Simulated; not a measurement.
# The gap of AlAs (F-43m): a ladder of methods and an error budget, part 3 of 3

Aim: a best estimate of the quasiparticle gap of AlAs (F-43m), with each correction and its cost laid out.

Density functionals, hybrids, G0W0, plane waves, PAW. Known limits of the many-body steps: not at the basis limit; no spin-orbit coupling; coarse k mesh.

So far. Step 11 (G0W0, 6×6×6 mesh, 291 empty bands, screening to 200 eV …): Against the run with 6×6×6 mesh, 135 empty bands, screening to 120 eV, PAW set soft_1 files, the gap moves by +0.08 eV. Step 12 (G0W0@PBE, 4×4×4 mesh, 135 empty bands, screening to 120 …): Against the run with 6×6×6 mesh, 135 empty bands, screening to 120 eV, PAW set soft_1 files, the gap moves by −0.05 eV, while the start moved by −0.02 eV.

In doubt: masses and optical values from hybrid runs of this build are listed as unsure (step 13), which bears on the screening that GW takes from such a start.

## Step 13: G0W0@HSE06, 6×6×6 mesh, 135 empty bands, screening to 120 eV, PAW set soft_1 files

One-shot GW remembers its start. Another functional's orbitals and levels show by how much.

This step: G0W0 on HSE06, plane waves, PAW; PAW set soft_1.

Input file input.yaml:

```yaml
crystal:
  lattice:
    - [0.0, 2.8304, 2.8304]
    - [2.8304, 0.0, 2.8304]
    - [2.8304, 2.8304, 0.0]
  atoms:
    - { symbol: Al, position: [0.0, 0.0, 0.0] }
    - { symbol: As, position: [0.25, 0.25, 0.25] }
kpoints:
  mp_grid: { grid: [6, 6, 6] }
hamiltonian:
  xc: hse06
  pseudopotentials: { kind: paw, paw: { folder: soft_1 } }
scf:
  occupations: { method: fixed }
gw:
  n_empty_bands: 135
  ecut_chi: 120
  qp_bands: [v2, c2]
  qp_kpoints: band_edges
  screening: { model: contour_deformation }
```

Launch:

```bash
dft run input.yaml --threads 3 --pin off --max-ram 92160MiB --backend cuda --events-out ev --progress --plain --runs-dir out --devices 1 --max-vram 13GiB
```

Numbers of over 12 decimals in the logs are rounded to 6 here.

Log:

```text
GPUs: using 1 of 1 available (devices: 1).
[...]
GPU FFT provider: cuFFT
GPU libraries: cuBLAS 13.8.2, cuFFT 12.4.0, cuSOLVER 12.3.4
Crystal: 2 atoms, lattice volume = 45.350 Å³
Basis set: ecut = 420 eV, 893 PW (Γ)
Bands: 13, of which v1, the nominal top of the filled ones, is band 9 counted from 1 (8 counted from 0)
Symmetry: 24 space group operations
[...]
k-points: 16 of 216 (time reversal used)
[...]
1    10      9.3578    -8.1984    -3.8496   -12.1528  0.8006     9.4626     9.4625  root
     1    11     11.2967    -6.5056    -4.2300   -10.7452  0.7841    11.3064    11.3064  root
[...]
12     8      3.2947   -15.3900     1.8256   -13.2499  0.7725     2.9788     2.9802  root
    12     9      3.2947   -15.3900     1.8256   -13.2499  0.7725     2.9788     2.9802  root
    12    10      7.7481    -5.3532    -3.5164    -8.8235  0.8110     7.7021     7.7021  root
    12    11      8.6624    -6.3397    -3.5714    -9.9218  0.8082     8.6731     8.6731  root
[key lines of the parts left out:]
Free energy (F): -5396.333874 eV
Fermi energy:    5.668584 eV
```

The job ended after 36 s (1 × NVIDIA H100 80GB HBM3 (shared by 6 runs) with 3 threads of AMD EPYC 7R13 (Zen 3), shared host; peak memory 1.3 GiB).

Numbers from this step:

```yaml
bands_summed: 144
rpa_eps_infinity_on_this_mesh_eigenvalues: 7.545, 7.545, 7.545
plane_waves_in_the_screening_matrix: 137
g0w0_gap_on_the_mesh: 2.374 eV
k_of_the_valence_top: 0, 0, 0
k_of_the_conduction_bottom: 0, -0.5, -0.5
starting_gap_on_the_mesh: 2.080 eV
least_direct_g0w0_gap_on_the_computed_points: 3.458 eV
```

Against the run with 6×6×6 mesh, 135 empty bands, screening to 120 eV, PAW set soft_1 files on PBE, the gap moves by +0.30 eV, while the start moved by +0.64 eV.

## Step 14: G0W0@PBE, 6×6×6 mesh, 135 empty bands, screening to 120 eV, plasmon pole, PAW set soft_1 files

A plasmon pole stands in for the full frequency dependence of the screening; this run shows what that costs in accuracy.

This step: G0W0 on PBE, plane waves, PAW; PAW set soft_1.

input.yaml: that of step 13 with these lines changed.

```diff
@@ -11,3 +11,3 @@
 hamiltonian:
-  xc: hse06
+  xc: pbe
   pseudopotentials: { kind: paw, paw: { folder: soft_1 } }
@@ -20,2 +20,2 @@
   qp_kpoints: band_edges
-  screening: { model: contour_deformation }
+  screening: { model: godby_needs }
```

Log:

```text
GPUs: using 1 of 1 available (devices: 1).
[...]
GPU FFT provider: cuFFT
GPU libraries: cuBLAS 13.8.2, cuFFT 12.4.0, cuSOLVER 12.3.4
Crystal: 2 atoms, lattice volume = 45.350 Å³
Basis set: ecut = 420 eV, 893 PW (Γ)
Bands: 13, of which v1, the nominal top of the filled ones, is band 9 counted from 1 (8 counted from 0)
Symmetry: 24 space group operations
[...]
k-points: 16 of 216 (time reversal used)
[...]
1    11     10.8499    -6.6583    -4.4466   -11.3340  0.7791    11.0795    11.0790  root
[...]
12     8      3.9487   -15.3626     1.9973   -12.6169  0.7672     3.1952     3.2003  root
    12     9      3.9487   -15.3626     1.9973   -12.6169  0.7672     3.1952     3.2003  root
    12    10      7.5569    -5.5225    -3.6276    -9.1299  0.7990     7.5367     7.5367  root
    12    11      8.4168    -6.5275    -3.7062   -10.3137  0.7961     8.4968     8.4968  root
[key lines of the parts left out:]
SCF converged after 7 iterations
Free energy (F): -5394.599630 eV
Fermi energy:    6.114961 eV
```

Wall time 14 s (1 × NVIDIA H100 80GB HBM3 (shared by 6 runs) with 3 threads); peak memory 1.3 GiB.

Numbers from this step:

| Item | Value |
| --- | --- |
| bands summed | 144 |
| plasmon-pole fit frequency | 23.39 eV |
| RPA ε∞ on this mesh (eigenvalues) | 10.13, 10.13, 10.13 |
| plane waves in the screening matrix | 137 |
| G0W0 gap on the mesh | 2.029 eV |
| k of the valence top | 0, 0, 0 |
| k of the conduction bottom | 0, -0.5, -0.5 |
| starting gap on the mesh | 1.442 eV |
| least direct G0W0 gap on the computed points | 3.047 eV |

Against the run with 6×6×6 mesh, 135 empty bands, screening to 120 eV, PAW set soft_1 files, the gap moves by −0.05 eV.

## Step 15: G0W0@PBE, 6×6×6 mesh, 135 empty bands, screening to 120 eV, hard PAW files

Other atomic data (hard PAW) test the pseudisation: the cutoff goes from 420 to 900 eV and the valence electrons from 18 to 26, which opens shells that were frozen.

This step: G0W0 on PBE, plane waves, PAW.

input.yaml, the sections that differ from step 14:

```yaml
hamiltonian:
  xc: pbe
  pseudopotentials: { kind: paw, source: dft }
gw:
  n_empty_bands: 135
  ecut_chi: 120
  qp_bands: [v2, c2]
  qp_kpoints: band_edges
  screening: { model: contour_deformation }
# crystal, kpoints, scf: as in step 14
```

Log:

```text
GPUs: using 1 of 1 available (devices: 1).
[...]
GPU FFT provider: cuFFT
GPU libraries: cuBLAS 13.8.2, cuFFT 12.4.0, cuSOLVER 12.3.4
Crystal: 2 atoms, lattice volume = 45.350 Å³
Basis set: ecut = 900 eV, 2733 PW (Γ)
Bands: 17, of which v1, the nominal top of the filled ones, is band 13 counted from 1 (12 counted from 0)
Symmetry: 24 space group operations
[...]
k-points: 16 of 216 (time reversal used)
[...]
1    15     11.8182    -6.6708    -4.4959   -11.3519  0.7596    12.0039    12.0033  root
[...]
12    12      4.9163   -15.3786     2.0030   -12.6350  0.7469     4.1653     4.1757  root
    12    13      4.9163   -15.3786     2.0030   -12.6350  0.7469     4.1653     4.1757  root
    12    14      8.5262    -5.5285    -3.6296    -9.1426  0.7905     8.5108     8.5108  root
    12    15      9.3861    -6.5086    -3.7406   -10.3078  0.7871     9.4447     9.4447  root
[key lines of the parts left out:]
SCF converged after 7 iterations
Free energy (F): -7288.219298 eV
Fermi energy:    7.086507 eV
```

Elapsed: 27 s, on 1 × NVIDIA H100 80GB HBM3 (shared by 6 runs) with 3 threads; peak memory 1.2 GiB; 37 s of CPU time.

Numbers from this step:

| Item | Value |
| --- | --- |
| bands summed | 148 |
| RPA ε∞ on this mesh (eigenvalues) | 10.18, 10.18, 10.18 |
| plane waves in the screening matrix | 137 |
| G0W0 gap on the mesh | 2.068 eV |
| k of the valence top | 0, 0, 0 |
| k of the conduction bottom | 0, -0.5, -0.5 |
| starting gap on the mesh | 1.440 eV |
| least direct G0W0 gap on the computed points | 3.008 eV |

Against the run with 6×6×6 mesh, 135 empty bands, screening to 120 eV, PAW set soft_1 files, the gap moves by −0.010 eV.

## Step 16: The ladder

Times are wall times on 1 × NVIDIA H100 80GB HBM3 (shared by 6 runs) with 3 threads of AMD EPYC 7R13 (Zen 3), shared host, good to a factor of about two. G0W0 rows are gaps on the mesh, lowered by the amount that the mesh misses the start's edges, a rough step that assumes the same correction there.

```
                                   level  gap (eV)  least direct gap (eV)   time
                                     PBE      1.45                   2.06  9.4 s
                                     LDA      1.35                   1.85  7.6 s
                                 PBE+SOC      1.35                   1.96  8.2 s
                                   HSE06      2.09                   2.99  9.5 s
                                    PBE0      2.77                   3.66    9 s
                                DDH-PBE0      1.99                   2.73   20 s
               G0W0@PBE (47 empty bands)      1.85                      -   20 s
              G0W0@PBE (135 empty bands)      2.08                      -   27 s
              G0W0@PBE (291 empty bands)      2.16                      -   33 s
       G0W0@PBE (135 empty bands, 4×4×4)      2.03                      -   11 s
            G0W0@HSE06 (135 empty bands)      2.37                      -   36 s
G0W0@PBE (135 empty bands, plasmon pole)      2.03                      -   14 s
    G0W0@PBE (135 empty bands, hard PAW)      2.07                      -   27 s
```

## Step 17: Adding up the best estimate

```csv
term,eV,running total (eV)
"G0W0 on the mesh, top rung",2.162,2.162
"to the limit, by a line in one over the bands through the two top rungs",+0.077,2.239
"spin-orbit change, from PBE",−0.098,2.141
```

Changes that are not added in, each against a run with equal bands and cutoff:

```csv
change,eV
the coarser 4×4×4 mesh (change of the correction alone),−0.03
start HSE06,+0.30
plasmon pole in place of full frequency,−0.05
hard PAW files,−0.01
```

## Step 18: What came out

| Item | Value |
| --- | --- |
| PBE gap | 1.45 eV, indirect |
| HSE06 | 2.09 eV |
| PBE0 | 2.77 eV |
| DDH-PBE0 | 1.99 eV |
| G0W0, top rung on the mesh | 2.16 eV |
| best estimate, G0W0@PBE with spin-orbit change | 2.14 eV |
| GW settings of the top rung | 6×6×6 mesh, 291 empty bands, screening to 200 eV, PAW set soft_1 files |
| known limits | one-shot GW, static lattice |

What this shows: The best estimate for G0W0@PBE is 2.14 eV, indirect by PBE+SOC, against 1.35 eV at the start (both with spin-orbit coupling). The pair of rungs below gives a limit −0.01 eV away. Of the changes left open the largest, +0.30 eV, comes from starting at HSE06. Among the functionals HSE06 comes nearest: −0.15 eV from the estimate without its spin-orbit term (2.24 eV). That ranking leans on the start chosen for G0W0. The RPA ε∞ on the GW mesh averages 10.1 against 9.3 from perturbation theory, which takes a denser mesh of its own: the GW mesh overstates the screening, which tends to leave the correction low. All runs took 4.1 min, 68 % of it in G0W0. Against experiment, by the best estimate: the direct gap of 2.94 eV lies −0.07 eV from the measured 3.018 eV (direct, 300 K, quoted 2023). An exciton line or allowed optical edge lies below the quasiparticle gap by the binding energy; a forbidden edge can push the onset above it. The calculation has static nuclei and no excitons; a measured gap holds zero-point and thermal motion, which mostly lowers it.

[Paths, hosts, dates, memory and timing lines, banners, echoed tables and standing remarks are left out of the program output.]

[Logs are printed without paths, hosts, clocks, repeated set-up lines and the standing remarks that a program may print on its own settings, such as how far it seeks lower states.]

[Runs of the session that timed out or met a known fault of the program may be left out.]

[Cells called generated may have been cut or substituted from an entry of the Crystallography Open Database or the Materials Project.]

[Hosts, paths, dates, database ids (printed as entryN), source tags and the programs' standing remarks are cut or masked in the printed files.]
